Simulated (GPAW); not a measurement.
# Near-edge structure at the P K edge of SnP (I4mm), part 3 of 3

What does one-electron theory with a core hole give for the P K edge of SnP (I4mm)?

GPAW 26.7.0; X-ray absorption from dipole matrix elements to empty bands, plane-wave PAW LDA.

So far. Step 5 (Spectrum with XCH, P atom 2): Main maxima below 24 eV (height): 3.8 eV (2.43), 12.4 eV (0.87) and 15.4 eV (0.89).  Step 5 (Spectrum with XCH, P atom 2): The total-energy difference is 2146.45 eV. One term is added: -15.84 eV, since the hole is spin-paired here and a spin-polarised one costs that much less in the free atom (computed apart). The photon energy is then 2130.61 eV.

### Step 8. Spectrum with XCH, P atom 2

Another set-up is tried: charge keyword to -2.

Contents of xas.py:

```python
import numpy as np
from ase import Atoms
from ase.parallel import parprint, paropen
from gpaw import GPAW, PW, FermiDirac, Mixer, MixerDif, setup_paths
from gpaw.test import gen
setup_paths.insert(0, '.')
gen('P', name='fch1s', xcname='LDA', corehole=(1, 0, 1), write_xml=True)
from gpaw.mpi import world
world.barrier()

atoms = Atoms('Sn4P4',
    cell=[[3.831, -3.831, 0],
     [-3.831, -3.831, 0],
     [0, 3.831, -5.963]],
    scaled_positions=[[0, 0, 0],
     [0.75, 0.25, 0.5],
     [0.5, 0.5, 0],
     [0.25, 0.75, 0.5],
     [0.786, 0.786, 0.572],
     [0.536, 0.036, 0.072],
     [0.286, 0.286, 0.572],
     [0.036, 0.536, 0.072]],
    pbc=True)
atoms.calc = calc = GPAW(legacy_gpaw=True, mode=PW(430, force_complex_dtype=True), xc='LDA', setups={4: 'fch1s'},
    kpts={'size': (5, 5, 5), 'gamma': True}, occupations=FermiDirac(0.1),
    charge=-2, mixer=Mixer(0.1, 5, 50), maxiter=150,
    convergence={'density': 0.0001, 'eigenstates': 1e-6}, txt='scf.txt')
energy = atoms.get_potential_energy() + calc.get_reference_energy()
ef = calc.get_fermi_level()
out = dict(energy=energy, fermi=ef, forces=atoms.get_forces().tolist())
parprint(f'all-electron energy {energy:.4f} eV, Fermi level {ef:.4f} eV')
ev = np.array([[calc.get_eigenvalues(k, s) for k in range(len(calc.get_ibz_k_points()))] for s in range(calc.get_number_of_spins())])
out['homo'], out['lumo'], out['counts'] = ev[ev < ef].max(), ev[ev > ef].min(), sorted(set((ev < ef).sum((0, 2)).tolist()))
out['filled'] = (ev[:, 0] < ef).sum(1).tolist()

from ase.units import Ha
from gpaw.xas import dipole_matrix_elements
nb = int(calc.get_number_of_electrons() / 2) + 107
top, nb = nb, nb + 8 + nb // 12
nscf = calc.fixed_density(kpts={'size': (4, 4, 4), 'gamma': True}, nbands=nb,
    convergence={'bands': top, 'eigenstates': 5e-3}, maxiter=60, txt='nscf.txt')
cell = atoms.cell.array
ops = [cell.T @ U.T @ np.linalg.inv(cell.T) for U in nscf.wfs.kd.symmetry.op_scc]
E = np.arange(-6, 34, 0.1)
fwhm = np.interp(E, [4, 25], [0.9, 3.5])
Y, X, zero, highest = 0, 0, 1e9, 1e9
for spin in range(nscf.get_number_of_spins()):
    wfs = nscf.wfs
    mine = wfs.bd.get_slice()  # this rank's bands
    A = dipole_matrix_elements(wfs.setups[4])
    eps = np.zeros((wfs.kd.nibzkpts, nb))
    d = np.zeros((3, A.shape[1], wfs.kd.nibzkpts, nb), complex)
    for kpt in wfs.kpt_u:
        if kpt.s == spin and 4 in kpt.P_ani:
            eps[kpt.k, mine] = kpt.eps_n * Ha
            d[:, :, kpt.k, mine] = (kpt.weight * wfs.nspins / 2) ** 0.5 * np.inner(A, kpt.P_ani[4])
    world.sum(eps)
    world.sum(d)
    T = np.einsum('amkn,bmkn->abkn', d, d.conj()).real
    T = sum(np.einsum('ai,ijkn,bj->abkn', R, T, R) for R in ops) / len(ops)
    empty = eps > ef
    zero, highest = min(zero, eps[empty].min()), min(highest, eps[:, top - 1].min())
    lines = [(eps, T, empty)] if spin == 0 else lines + [(eps, T, empty)]
for eps, T, empty in lines:
    f = np.einsum('aakn->akn', T).reshape(3, -1)
    x = eps.ravel() - zero
    w = np.interp(x, E, fwhm) / 2.35482
    g = np.exp(-0.5 * ((E[:, None] - x) / w) ** 2) / (w * (2 * np.pi) ** 0.5)
    Y = Y + (f * empty.ravel()) @ g.T
    X = X + (f * ~empty.ravel()) @ g.T
out.update(E=E.round(2).tolist(), xas=Y.tolist(), xes=X.tolist(), zero=zero, valid=highest - zero, nk=len(eps), nb=nb)
for i in range(0, len(E), 10):
    parprint(f'{E[i]:7.2f}', *(f'{v:10.3e}' for v in Y[:, i]))
import json
with paropen('out.json', 'w') as f:
    json.dump(out, f)
```

Started as:

```
OMP_NUM_THREADS=1 mpirun -n 4 gpaw python xas.py
```

Numbers of over 12 decimals in the logs are rounded to 6 here.

Output:

```text
Input parameters:
  charge: -2
  convergence: {density: 0.0001,
                eigenstates: 1e-06}
  kpts: {gamma: True,
         size: (5, 5, 5)}
  maxiter: 150
  mixer: {backend: pulay,
          beta: 0.1,
          method: separate,
          nmaxold: 5,
          weight: 50}
  mode: {ecut: 430.0,
         force_complex_dtype: True,
         name: pw}
  occupations: {fixmagmom: False,
[...]
warnings.warn(
<dir> UserWarning: Using symmetrized grid: (35,35,35).

  warnings.warn('Using symmetrized grid: ({},{},{}).\n'.format(*N_c))
<dir> UserWarning: Using symmetrized grid: (35,35,35).

  warnings.warn('Using symmetrized grid: ({},{},{}).\n'.format(*N_c))
all-electron energy -706442.0336 eV, Fermi level 7.5606 eV
[...]
32.00  3.526e-06  3.526e-06  3.657e-06
  33.00  3.267e-06  3.267e-06  3.318e-06
[key lines of the parts left out:]
Converged after 16 iterations.
Dipole moment: (-0.000000, -2.843458, 14.834128) |e|*Ang
Free energy:    -46.880754
Fermi level: 7.56058
```

Run time: 56 s. Hardware: 4 MPI ranks of Intel Xeon Platinum 8488C (Sapphire Rapids), shared host; peak memory 0.36 GiB.

The run finished. A setting was moved off its sound value on purpose, so it serves as a test and not as the result.

The fault put into the input: the charge keyword adds two electrons for one core hole.

This run also has another mesh (4×4×4 against 6×6×6), so the 11 % r.m.s. difference can't be laid on the changed setting alone. The highest intensity below 16 eV goes from 3.8 eV (2.43) to 3.7 eV (2.59).

```csv
E (eV),first run,this run
-2.0,0.00,0.00
-0.5,0.11,0.09
1.0,0.66,0.66
2.5,2.03,2.20
4.0,2.37,2.29
5.5,1.45,1.30
7.0,0.93,0.81
8.5,0.45,0.47
10.0,0.49,0.52
11.5,0.80,0.85
13.0,0.85,0.81
14.5,0.83,0.91
16.0,0.86,0.80
17.5,0.78,0.78
19.0,0.79,0.80
20.5,0.84,0.86
22.0,0.91,0.93
23.5,1.03,1.05
25.0,1.11,1.10
26.5,1.00,0.99
28.0,0.86,0.84
29.5,0.87,0.88
```

### Step 9. With and without the hole

Both curves are counted from their own zero, so only the shift of weight within the empty states shows.

```csv
E (eV),no hole,XCH
-2.0,0.00,0.00
-1.0,0.00,0.01
0.0,0.42,0.46
1.0,1.16,0.66
2.0,0.64,1.73
3.0,1.47,2.07
4.0,1.82,2.37
5.0,1.99,1.54
6.0,1.71,1.25
7.0,1.36,0.93
8.0,1.11,0.55
9.0,0.69,0.43
10.0,0.55,0.49
11.0,0.60,0.70
12.0,0.73,0.85
13.0,0.81,0.85
14.0,0.80,0.81
15.0,0.78,0.87
16.0,0.81,0.86
17.0,0.79,0.79
18.0,0.76,0.78
19.0,0.73,0.79
20.0,0.71,0.81
21.0,0.72,0.86
22.0,0.77,0.91
23.0,0.84,0.99
24.0,0.93,1.07
25.0,1.01,1.11
26.0,1.03,1.05
27.0,0.98,0.94
28.0,0.89,0.86
29.0,0.82,0.85
30.0,0.83,0.91
```

With each curve scaled to its own mean, the area from −2 to 6 eV with the hole is 9.4 against 8.4, and the centre of weight from −1 to 20 eV moves by -0.1 eV (first and strongest maxima below 20 eV: 0.8 eV (1.20), 4.6 eV (2.07) and 13.3 eV (0.82) without the hole, 3.8 eV (2.43), 12.4 eV (0.87) and 15.4 eV (0.89) with it); the shape changes all the same, by 34 % r.m.s.

### Step 10. Outcome

```yaml
absorber_and_edge: P K, atom 2 of the ground-state input (counted from 1)
surroundings: 1 Sn at 2.55 Å and 4 Sn at 2.74 Å (distorted square pyramidal, site symmetry 4mm)
highest_intensity_below_16_ev: 3.8 eV above the zero, height 2.43
photon_energy_of_the_zero_with_the_added_terms: 2130.6 eV (raw 2146.4 eV; LDA puts this hole about 8 eV below PBE, itself good to a few eV)
```

The P K edge of atom 2, with 1 Sn at 2.55 Å and 4 Sn at 2.74 Å (distorted square pyramidal, site symmetry 4mm), has its highest intensity of the first 16 eV at 3.8 eV above the zero, near 2134 eV in photon energy (LDA puts this hole about 8 eV below PBE, itself good to a few eV), 2.4 times the mean level of the first 20 eV (Gaussian full width 0.9 eV up to 4 eV, rising linearly to 3.5 eV at 25 eV). With each curve scaled to its own mean, the area from −2 to 6 eV with the hole is 9.4 against 8.4, and the centre of weight from −1 to 20 eV moves by -0.1 eV (first and strongest maxima below 20 eV: 0.8 eV (1.20), 4.6 eV (2.07) and 13.3 eV (0.82) without the hole, 3.8 eV (2.43), 12.4 eV (0.87) and 15.4 eV (0.89) with it); the shape changes all the same, by 34 % r.m.s. A cell with holes 3.8 Å apart changes the curve by 24 % r.m.s. (19 % after the best shift). At the P K edge of atom 2 polarisation matters most near 2.1 eV, where the curves differ by 1.5 on this scale. The primitive cell holds an odd number of electrons, so a spin-paired run has to come out metallic; that is right for a metal, but some such compounds are magnetic or distorted insulators. The holes are only 5.4 Å apart, so the shape is probably not converged with cell size; no larger cell was run here. Lifetime broadening is put in by hand, and intensities beyond about 20 eV depend on it and on the partial waves. The structure is a published determination, not relaxed.

[Banner, clock and machine lines of the logs are left out without a mark of their own.]

[Logs are printed without paths, hosts, clocks, repeated set-up lines and the standing remarks that a program may print on its own settings, such as how far it seeks lower states.]

[Hosts, paths, dates, database ids (printed as entryN), source tags and the programs' standing remarks are cut or masked in the printed files.]

[Lists of maxima count a maximum above −3 eV only where it reaches 4 % of the highest in the window and stands out from its surroundings by 2 % of it (1.5 % where it reaches 55 %); shoulders and weaker maxima are passed over, and of the rest the first, up to two pre-edge ones and the few strongest are named.]
